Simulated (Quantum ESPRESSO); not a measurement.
# YbZn: which magnetic order is lowest

Wanted: the moments of YbZn and the energy of each order that was tried.

Main program and level: Quantum ESPRESSO 7.5; PBE; plane waves with SSSP 1.3 efficiency PBE potentials, no spin-orbit coupling.

### Step 1. Starting point

It takes space group Pm-3m (No. 221, cubic). The conventional cell has a = 3.629 Å, b = 3.629 Å, c = 3.629 Å, α = 90.00°, β = 90.00°, γ = 90.00°. Yb has 8 Zn at 3.14 Å nearest. Nearest to Zn lie 8 Yb at 3.14 Å. Farther neighbours are not listed.

The cell comes from the Crystallography Open Database.

### Step 2. Run 1, typed as ferro +

The signs are those of the starting moments on the seeded atoms, the atoms that are given a moment.

Contents of pw.in:

```
&CONTROL
  calculation = 'scf'
  prefix = 'pwscf'
  outdir = './tmp'
  pseudo_dir = './pseudo'
  disk_io = 'nowf'
/
&SYSTEM
  ibrav = 0
  celldm(1) = 8
  nat = 2
  ntyp = 2
  ecutwfc = 50
  ecutrho = 400
  nbnd = 30
  occupations = 'smearing'
  smearing = 'fd'
  degauss = 0.00734986
  nspin = 2
  starting_magnetization(1) = 0.0417
  starting_magnetization(2) = 0
/
&ELECTRONS
  conv_thr = 4d-09
  electron_maxstep = 150
  mixing_beta = 0.3
/
ATOMIC_SPECIES
Yb    173.0540 Yb.paw.z_24.atompaw.wentzcovitch.v1.2.upf
Zn     65.3800 Zn_pbe_v1.uspp.F.UPF
CELL_PARAMETERS alat
   0.8572270132834    0.0000000000000    0.0000000000000
   0.0000000000000    0.8572270132834    0.0000000000000
   0.0000000000000    0.0000000000000    0.8572270132834
ATOMIC_POSITIONS crystal
Yb      0.0000000000    0.0000000000    0.0000000000
Zn      0.5000000000    0.5000000000    0.5000000000
K_POINTS automatic
8 8 8 0 0 0
```

Command:

```sh
$ OMP_NUM_THREADS=1 mpirun -n 2 pw.x -nk 2 -in pw.in > pw.out
```

What it wrote:

```text
Program PWSCF v.7.5 starts

     file Yb.paw.z_24.atompaw.wentzcovitch.v1.2.upf: wavefunction(s)  6S 0P 5D 0D 4F 0F renormalized
     Message from routine setup:
     using ibrav=0 with symmetry is DISCOURAGED, use correct ibrav instead

     K-points division:     npool     =       2
     Subspace diagonalization in iterative solution of the eigenvalue problem:

     G-vector sticks info
     --------------------
     sticks:   dense  smooth     PW     G-vecs:    dense   smooth      PW
     Sum        1481     749    233                43507    15515    2601

     Using Slab Decomposition

     bravais-lattice index     =            0
     lattice parameter (alat)  =       8.0000  a.u.
     unit-cell volume          =     322.5206 (a.u.)^3
     number of atoms/cell      =            2
     number of atomic types    =            2
     number of electrons       =        44.00
     number of Kohn-Sham states=           30
     kinetic-energy cutoff     =      50.0000  Ry
     charge density cutoff     =     400.0000  Ry
     scf convergence threshold =      4.0E-09
     mixing beta               =       0.3000
     number of iterations used =            8  plain     mixing
     Exchange-correlation= SLA  PW   PBE  PBE
                           (   1   4   3   4   0   0   0)

     celldm(1)=   8.000000  celldm(2)=   0.000000  celldm(3)=   0.000000
     celldm(4)=   0.000000  celldm(5)=   0.000000  celldm(6)=   0.000000

     crystal axes: (cart. coord. in units of alat)
               a(1) = (   0.857227   0.000000   0.000000 )
               a(2) = (   0.000000   0.857227   0.000000 )
               a(3) = (   0.000000   0.000000   0.857227 )

     reciprocal axes: (cart. coord. in units 2 pi/alat)
               b(1) = (  1.166552  0.000000  0.000000 )
               b(2) = (  0.000000  1.166552  0.000000 )
               b(3) = (  0.000000  0.000000  1.166552 )

     PseudoPot. # 1 for Yb read from file:
     Yb.paw.z_24.atompaw.wentzcovitch.v1.2.upf
     Pseudo is Projector augmented-wave + core cor, Zval = 24.0
     Generated using ATOMPAW code
     Shape of augmentation charge: BESSEL
     Using radial grid of 1117 points,  8 beta functions with:
                l(1) =   0
                l(2) =   0
                l(3) =   1
                l(4) =   1
                l(5) =   2
                l(6) =   2
                l(7) =   3
                l(8) =   3
     Q(r) pseudized with 0 coefficients

     PseudoPot. # 2 for Zn read from file:
     Zn_pbe_v1.uspp.F.UPF
     Pseudo is Ultrasoft, Zval = 20.0
     Generated by new atomic code, or converted to UPF format
     Using radial grid of  943 points,  6 beta functions with:
                l(1) =   0
                l(2) =   0
                l(3) =   1
                l(4) =   1
                l(5) =   2
                l(6) =   2
     Q(r) pseudized with  8 coefficients,  rinner =    1.100   1.100   1.100
                                                       1.100   1.100

     atomic species   valence    mass     pseudopotential
     Yb               24.00   173.05400     Yb( 1.00)
     Zn               20.00    65.38000     Zn( 1.00)

     Starting magnetic structure
     atomic species   magnetization
     Yb              0.042
     Zn              0.000

     48 Sym. Ops., with inversion, found

   Cartesian axes

     site n.     atom                  positions (alat units)
         1        Yb     tau(   1) = (   0.0000000   0.0000000   0.0000000  )
         2        Zn     tau(   2) = (   0.4286135   0.4286135   0.4286135  )

     number of k points=    35  Fermi-Dirac smearing, width (Ry)=  0.0073
                       cart. coord. in units 2pi/alat
        k(    1) = (   0.0000000   0.0000000   0.0000000), wk =   0.0019531
        k(    2) = (   0.0000000   0.0000000   0.1458190), wk =   0.0117188
        k(    3) = (   0.0000000   0.0000000   0.2916380), wk =   0.0117188
        k(    4) = (   0.0000000   0.0000000   0.4374570), wk =   0.0117188
        k(    5) = (   0.0000000   0.0000000  -0.5832761), wk =   0.0058594
        [... 30 further k-points ...]

     Dense  grid:    43507 G-vectors     FFT dimensions: (  45,  45,  45)

     Smooth grid:    15515 G-vectors     FFT dimensions: (  32,  32,  32)

     Generating pointlists ...
     new r_m :   0.3062 (alat units)  2.4499 (a.u.) for type    1
     new r_m :   0.3062 (alat units)  2.4499 (a.u.) for type    2

     Initial potential from superposition of free atoms

     starting charge      43.9958, renormalised to      44.0000
     Starting wfcs are   45 randomized atomic wfcs
     Checking if some PAW data can be deallocated...

     Self-consistent Calculation

     iteration #  1     ecut=    50.00 Ry     beta= 0.30
     Davidson diagonalization with overlap
     ethr =  1.00E-02,  avg # of iterations =  4.1

     total energy              =   -1472.49518776 Ry
     estimated scf accuracy    <       0.46913118 Ry

     total magnetization       =     0.08 Bohr mag/cell
     absolute magnetization    =     0.09 Bohr mag/cell

     iteration #  2     ecut=    50.00 Ry     beta= 0.30
     Davidson diagonalization with overlap
     ethr =  1.07E-03,  avg # of iterations =  2.9

     total energy              =   -1471.98127191 Ry
     estimated scf accuracy    <       4.42792347 Ry

     total magnetization       =     2.21 Bohr mag/cell
     absolute magnetization    =     2.24 Bohr mag/cell

     iteration #  3     ecut=    50.00 Ry     beta= 0.30
     Davidson diagonalization with overlap
     ethr =  1.07E-03,  avg # of iterations =  2.1

     total energy              =   -1472.74712401 Ry
     estimated scf accuracy    <       0.23019796 Ry

     total magnetization       =     0.07 Bohr mag/cell
     absolute magnetization    =     0.07 Bohr mag/cell

     [... further iterations left out ...]

     iteration # 33     ecut=    50.00 Ry     beta= 0.30
     Davidson diagonalization with overlap
     ethr =  2.50E-10,  avg # of iterations =  2.0

     total energy              =   -1472.71141824 Ry
     estimated scf accuracy    <       0.00000045 Ry

     total magnetization       =    -0.00 Bohr mag/cell
     absolute magnetization    =     0.00 Bohr mag/cell

     iteration # 34     ecut=    50.00 Ry     beta= 0.30
     Davidson diagonalization with overlap
     ethr =  2.50E-10,  avg # of iterations =  1.4

     total energy              =   -1472.71141827 Ry
     estimated scf accuracy    <          8.9E-09 Ry

     total magnetization       =    -0.00 Bohr mag/cell
     absolute magnetization    =     0.00 Bohr mag/cell

     iteration # 35     ecut=    50.00 Ry     beta= 0.30
     Davidson diagonalization with overlap
     ethr =  2.03E-11,  avg # of iterations =  2.0

     total energy              =   -1472.71141826 Ry
     estimated scf accuracy    <       0.00000003 Ry

     total magnetization       =    -0.00 Bohr mag/cell
     absolute magnetization    =     0.00 Bohr mag/cell

     iteration # 36     ecut=    50.00 Ry     beta= 0.30
     Davidson diagonalization with overlap
     ethr =  2.03E-11,  avg # of iterations =  1.2

     Magnetic moment per site  (integrated on atomic sphere of radius R)
     atom   1 (R=0.306)  charge= 22.1151  magn=  0.0001
     atom   2 (R=0.306)  charge= 19.4228  magn=  0.0000

     End of self-consistent calculation

     [... lines left out ...]
     the Fermi energy is    12.5298 ev

!    total energy              =   -1472.71141827 Ry
     estimated scf accuracy    <          4.1E-10 Ry
     smearing contrib. (-TS)   =      -0.00854974 Ry
     internal energy E=F+TS    =   -1472.70286852 Ry

     The total energy is F=E-TS. E is the sum of the following terms:
     one-electron contribution =    -752.24991698 Ry
     hartree contribution      =     362.43318476 Ry
     xc contribution           =     -80.44078408 Ry
     ewald contribution        =    -516.06237560 Ry
     one-center paw contrib.   =    -486.38297663 Ry

     total magnetization       =     0.00 Bohr mag/cell
     absolute magnetization    =     0.00 Bohr mag/cell

     convergence has been achieved in  36 iterations

=------------------------------------------------------------------------------=
   JOB DONE.
=------------------------------------------------------------------------------=
```

Elapsed: 2.5 min, on 2 MPI ranks of Arm Neoverse V1, shared host; peak memory 0.59 GiB; 5 min of CPU time.

Spin moment in the atom's sphere by atom:

| atom | spin moment in the atom's sphere (μB) |
| --- | --- |
| Yb1 | 0.0001 |
| Zn2 | 0.0000 |

This step gave:

- smearing term TS: 0.1163 eV
- magnetization: 0 μB
- absolute magnetization: 0 μB
- final state: non-magnetic

### Step 3. Run 2 (antiferro q=(0,0,1/2) +−)

The cell is doubled to 4 atoms to hold this order. The wavevector q is in fractions of the reciprocal vectors of the crystal's primitive cell, as the cells of these inputs are built from it; moments change sign between cells as cos(2π q·R).

Contents of pw.in:

```
&CONTROL
  calculation = 'scf'
  prefix = 'pwscf'
  outdir = './tmp'
  pseudo_dir = './pseudo'
  disk_io = 'nowf'
/
&SYSTEM
  ibrav = 0
  celldm(1) = 8
  nat = 4
  ntyp = 3
  ecutwfc = 50
  ecutrho = 400
  nbnd = 55
  occupations = 'smearing'
  smearing = 'fd'
  degauss = 0.00734986
  nspin = 2
  starting_magnetization(1) = 0.0417
  starting_magnetization(2) = -0.0417
  starting_magnetization(3) = 0
/
&ELECTRONS
  conv_thr = 8d-09
  electron_maxstep = 150
  mixing_beta = 0.3
/
ATOMIC_SPECIES
Yb1   173.0540 Yb.paw.z_24.atompaw.wentzcovitch.v1.2.upf
Yb2   173.0540 Yb.paw.z_24.atompaw.wentzcovitch.v1.2.upf
Zn     65.3800 Zn_pbe_v1.uspp.F.UPF
CELL_PARAMETERS alat
   0.8572270132834    0.0000000000000    0.0000000000000
   0.0000000000000    0.8572270132834    0.0000000000000
   0.0000000000000    0.0000000000000    1.7144540265667
ATOMIC_POSITIONS crystal
Yb1     0.0000000000    0.0000000000    0.0000000000
Yb2     0.0000000000    0.0000000000    0.5000000000
Zn      0.5000000000    0.5000000000    0.2500000000
Zn      0.5000000000    0.5000000000    0.7500000000
K_POINTS automatic
8 8 4 0 0 0
```

What it wrote:

```text
[banner, memory and clock lines left out]
Program PWSCF v.7.5 starts

     file Yb.paw.z_24.atompaw.wentzcovitch.v1.2.upf: wavefunction(s)  6S 0P 5D 0D 4F 0F renormalized
     file Yb.paw.z_24.atompaw.wentzcovitch.v1.2.upf: wavefunction(s)  6S 0P 5D 0D 4F 0F renormalized
     Message from routine setup:
     using ibrav=0 with symmetry is DISCOURAGED, use correct ibrav instead

     bravais-lattice index     =            0
     lattice parameter (alat)  =       8.0000  a.u.
     unit-cell volume          =     645.0413 (a.u.)^3
     number of atoms/cell      =            4
     number of atomic types    =            3
     number of electrons       =        88.00
     number of Kohn-Sham states=           55
     kinetic-energy cutoff     =      50.0000  Ry
     charge density cutoff     =     400.0000  Ry
     scf convergence threshold =      8.0E-09
     mixing beta               =       0.3000
     number of iterations used =            8  plain     mixing
     Exchange-correlation= SLA  PW   PBE  PBE
                           (   1   4   3   4   0   0   0)

     celldm(1)=   8.000000  celldm(2)=   0.000000  celldm(3)=   0.000000
     celldm(4)=   0.000000  celldm(5)=   0.000000  celldm(6)=   0.000000

     crystal axes: (cart. coord. in units of alat)
               a(1) = (   0.857227   0.000000   0.000000 )
               a(2) = (   0.000000   0.857227   0.000000 )
               a(3) = (   0.000000   0.000000   1.714454 )

     reciprocal axes: (cart. coord. in units 2 pi/alat)
               b(1) = (  1.166552  0.000000  0.000000 )
               b(2) = (  0.000000  1.166552  0.000000 )
               b(3) = (  0.000000  0.000000  0.583276 )

     PseudoPot. # 1 for Yb read from file:
     Yb.paw.z_24.atompaw.wentzcovitch.v1.2.upf
     Pseudo is Projector augmented-wave + core cor, Zval = 24.0

     PseudoPot. # 2 for Yb read from file:
     Yb.paw.z_24.atompaw.wentzcovitch.v1.2.upf
     Pseudo is Projector augmented-wave + core cor, Zval = 24.0

     PseudoPot. # 3 for Zn read from file:
     Zn_pbe_v1.uspp.F.UPF
     Pseudo is Ultrasoft, Zval = 20.0

     atomic species   valence    mass     pseudopotential
     Yb1              24.00   173.05400     Yb( 1.00)
     Yb2              24.00   173.05400     Yb( 1.00)
     Zn               20.00    65.38000     Zn( 1.00)

     Starting magnetic structure
     atomic species   magnetization
     Yb1             0.042
     Yb2            -0.042
     Zn              0.000

     16 Sym. Ops., with inversion, found

   Cartesian axes

     site n.     atom                  positions (alat units)
         1        Yb1    tau(   1) = (   0.0000000   0.0000000   0.0000000  )
         2        Yb2    tau(   2) = (   0.0000000   0.0000000   0.8572270  )
         3        Zn     tau(   3) = (   0.4286135   0.4286135   0.4286135  )
         4        Zn     tau(   4) = (   0.4286135   0.4286135   1.2858405  )

     number of k points=    45  Fermi-Dirac smearing, width (Ry)=  0.0073
                       cart. coord. in units 2pi/alat
        k(    1) = (   0.0000000   0.0000000   0.0000000), wk =   0.0039062
        k(    2) = (   0.0000000   0.0000000   0.1458190), wk =   0.0078125
        k(    3) = (   0.0000000   0.0000000  -0.2916380), wk =   0.0039062
        k(    4) = (   0.0000000   0.1458190   0.0000000), wk =   0.0156250
        k(    5) = (   0.0000000   0.1458190   0.1458190), wk =   0.0312500
        [... 40 further k-points ...]

     Dense  grid:    87095 G-vectors     FFT dimensions: (  45,  45,  90)

     Smooth grid:    31009 G-vectors     FFT dimensions: (  32,  32,  64)

     Generating pointlists ...
     new r_m :   0.3062 (alat units)  2.4499 (a.u.) for type    1
     new r_m :   0.3062 (alat units)  2.4499 (a.u.) for type    2
     new r_m :   0.3062 (alat units)  2.4499 (a.u.) for type    3

     Initial potential from superposition of free atoms

     starting charge      87.9917, renormalised to      88.0000
     Starting wfcs are   90 randomized atomic wfcs
     Checking if some PAW data can be deallocated...

     Self-consistent Calculation

     iteration #  1     ecut=    50.00 Ry     beta= 0.30
     Davidson diagonalization with overlap
     ethr =  1.00E-02,  avg # of iterations =  2.4

     total energy              =   -2944.99355886 Ry
     estimated scf accuracy    <       0.91508385 Ry

     total magnetization       =     0.00 Bohr mag/cell
     absolute magnetization    =     0.12 Bohr mag/cell

     iteration #  2     ecut=    50.00 Ry     beta= 0.30
     Davidson diagonalization with overlap
     ethr =  1.04E-03,  avg # of iterations =  3.0

     total energy              =   -2943.94769600 Ry
     estimated scf accuracy    <       9.10774429 Ry

     total magnetization       =     0.03 Bohr mag/cell
     absolute magnetization    =     4.72 Bohr mag/cell

     [... further iterations left out ...]

     iteration # 33     ecut=    50.00 Ry     beta= 0.30
     Davidson diagonalization with overlap
     ethr =  4.23E-11,  avg # of iterations =  1.0

     total energy              =   -2945.42283653 Ry
     estimated scf accuracy    <       0.00000001 Ry

     total magnetization       =    -0.00 Bohr mag/cell
     absolute magnetization    =     0.00 Bohr mag/cell

     iteration # 34     ecut=    50.00 Ry     beta= 0.30
     Davidson diagonalization with overlap
     ethr =  1.28E-11,  avg # of iterations =  1.1

     Magnetic moment per site  (integrated on atomic sphere of radius R)
     atom   1 (R=0.306)  charge= 22.1152  magn=  0.0000
     atom   2 (R=0.306)  charge= 22.1152  magn=  0.0000
     atom   3 (R=0.306)  charge= 19.4228  magn= -0.0000
     atom   4 (R=0.306)  charge= 19.4228  magn= -0.0000

     End of self-consistent calculation

     [... lines left out ...]
     the Fermi energy is    12.5298 ev

!    total energy              =   -2945.42283653 Ry
     estimated scf accuracy    <          1.4E-09 Ry
     smearing contrib. (-TS)   =      -0.01709761 Ry
     internal energy E=F+TS    =   -2945.40573892 Ry

     The total energy is F=E-TS. E is the sum of the following terms:
     one-electron contribution =   -1504.50170239 Ry
     hartree contribution      =     724.86779542 Ry
     xc contribution           =    -160.88171457 Ry
     ewald contribution        =   -1032.12475119 Ry
     one-center paw contrib.   =    -972.76536619 Ry

     total magnetization       =     0.00 Bohr mag/cell
     absolute magnetization    =     0.00 Bohr mag/cell

     convergence has been achieved in  34 iterations
```

Wall time 9.4 min (2 MPI ranks); peak memory 1.3 GiB.

The spin moment in the atom's sphere vanishes on all atoms.

Numbers from this step:

```
smearing term TS       : 0.2326 eV
magnetization          : 0 μB
absolute magnetization : 0 μB
final state            : non-magnetic
```

### Step 4. Run 3 (antiferro q=(0,1/2,1/2) +−)

The cell is doubled to 4 atoms to hold this order.

Changes to pw.in since step 3:

```diff
@@ -34,10 +34,10 @@
    0.8572270132834    0.0000000000000    0.0000000000000
-   0.0000000000000    0.8572270132834    0.0000000000000
-   0.0000000000000    0.0000000000000    1.7144540265667
+   0.0000000000000    1.7144540265667    0.0000000000000
+   0.0000000000000    0.8572270132834    0.8572270132834
 ATOMIC_POSITIONS crystal
 Yb1     0.0000000000    0.0000000000    0.0000000000
-Yb2     0.0000000000    0.0000000000    0.5000000000
-Zn      0.5000000000    0.5000000000    0.2500000000
-Zn      0.5000000000    0.5000000000    0.7500000000
+Yb2     0.0000000000    0.5000000000    0.0000000000
+Zn      0.5000000000    0.0000000000    0.5000000000
+Zn      0.5000000000    0.5000000000    0.5000000000
 K_POINTS automatic
-8 8 4 0 0 0
+8 4 8 0 0 0
```

What it wrote:

```text
     [... lines left out ...]
Program PWSCF v.7.5 starts
     [... lines left out ...]
     number of atoms/cell      =            4
     [... lines left out ...]
     number of electrons       =        88.00
     number of Kohn-Sham states=           55
     kinetic-energy cutoff     =      50.0000  Ry
     charge density cutoff     =     400.0000  Ry
     scf convergence threshold =      8.0E-09
     [... lines left out ...]
     16 Sym. Ops., with inversion, found
     [... lines left out ...]
     number of k points=    45  Fermi-Dirac smearing, width (Ry)=  0.0073
     [... lines left out ...]
     iteration # 32     ecut=    50.00 Ry     beta= 0.30
     [... lines left out ...]
     Magnetic moment per site  (integrated on atomic sphere of radius R)
     atom   1 (R=0.306)  charge= 22.1153  magn= -0.0000
     atom   2 (R=0.306)  charge= 22.1153  magn= -0.0001
     atom   3 (R=0.306)  charge= 19.4229  magn=  0.0000
     atom   4 (R=0.306)  charge= 19.4229  magn=  0.0000
     [... lines left out ...]
     the Fermi energy is    12.5298 ev
!    total energy              =   -2945.42283668 Ry
     estimated scf accuracy    <          4.5E-10 Ry
     smearing contrib. (-TS)   =      -0.01709830 Ry
     [... lines left out ...]
     total magnetization       =    -0.00 Bohr mag/cell
     absolute magnetization    =     0.00 Bohr mag/cell
     convergence has been achieved in  32 iterations
```

It took 11 min on 2 MPI ranks; peak memory 1.3 GiB.

Spin moment in the atom's sphere by atom:

| atom | spin moment in the atom's sphere (μB) |
| --- | --- |
| Yb1 | 0.0000 |
| Yb2 | -0.0001 |
| Zn3 | 0.0000 |
| Zn4 | 0.0000 |

Numbers from this step:

* smearing term TS: 0.2326 eV
* magnetization: 0 μB
* absolute magnetization: 0 μB
* final state: non-magnetic

(Part 1 of 2 ends here.)

[Logs and program files are shortened in this print: banners, set-up blocks, solver, clock and traceback lines can be left out without a mark of their own.]

[Logs are printed without paths, hosts, clocks, repeated set-up lines and the standing remarks that a program may print on its own settings, such as how far it seeks lower states.]

[Hosts, paths, dates, database ids (printed as entryN), source tags and the programs' standing remarks are cut or masked in the printed files.]

[Where a cell is said to come from a database of computed structures, the database is the Materials Project.]
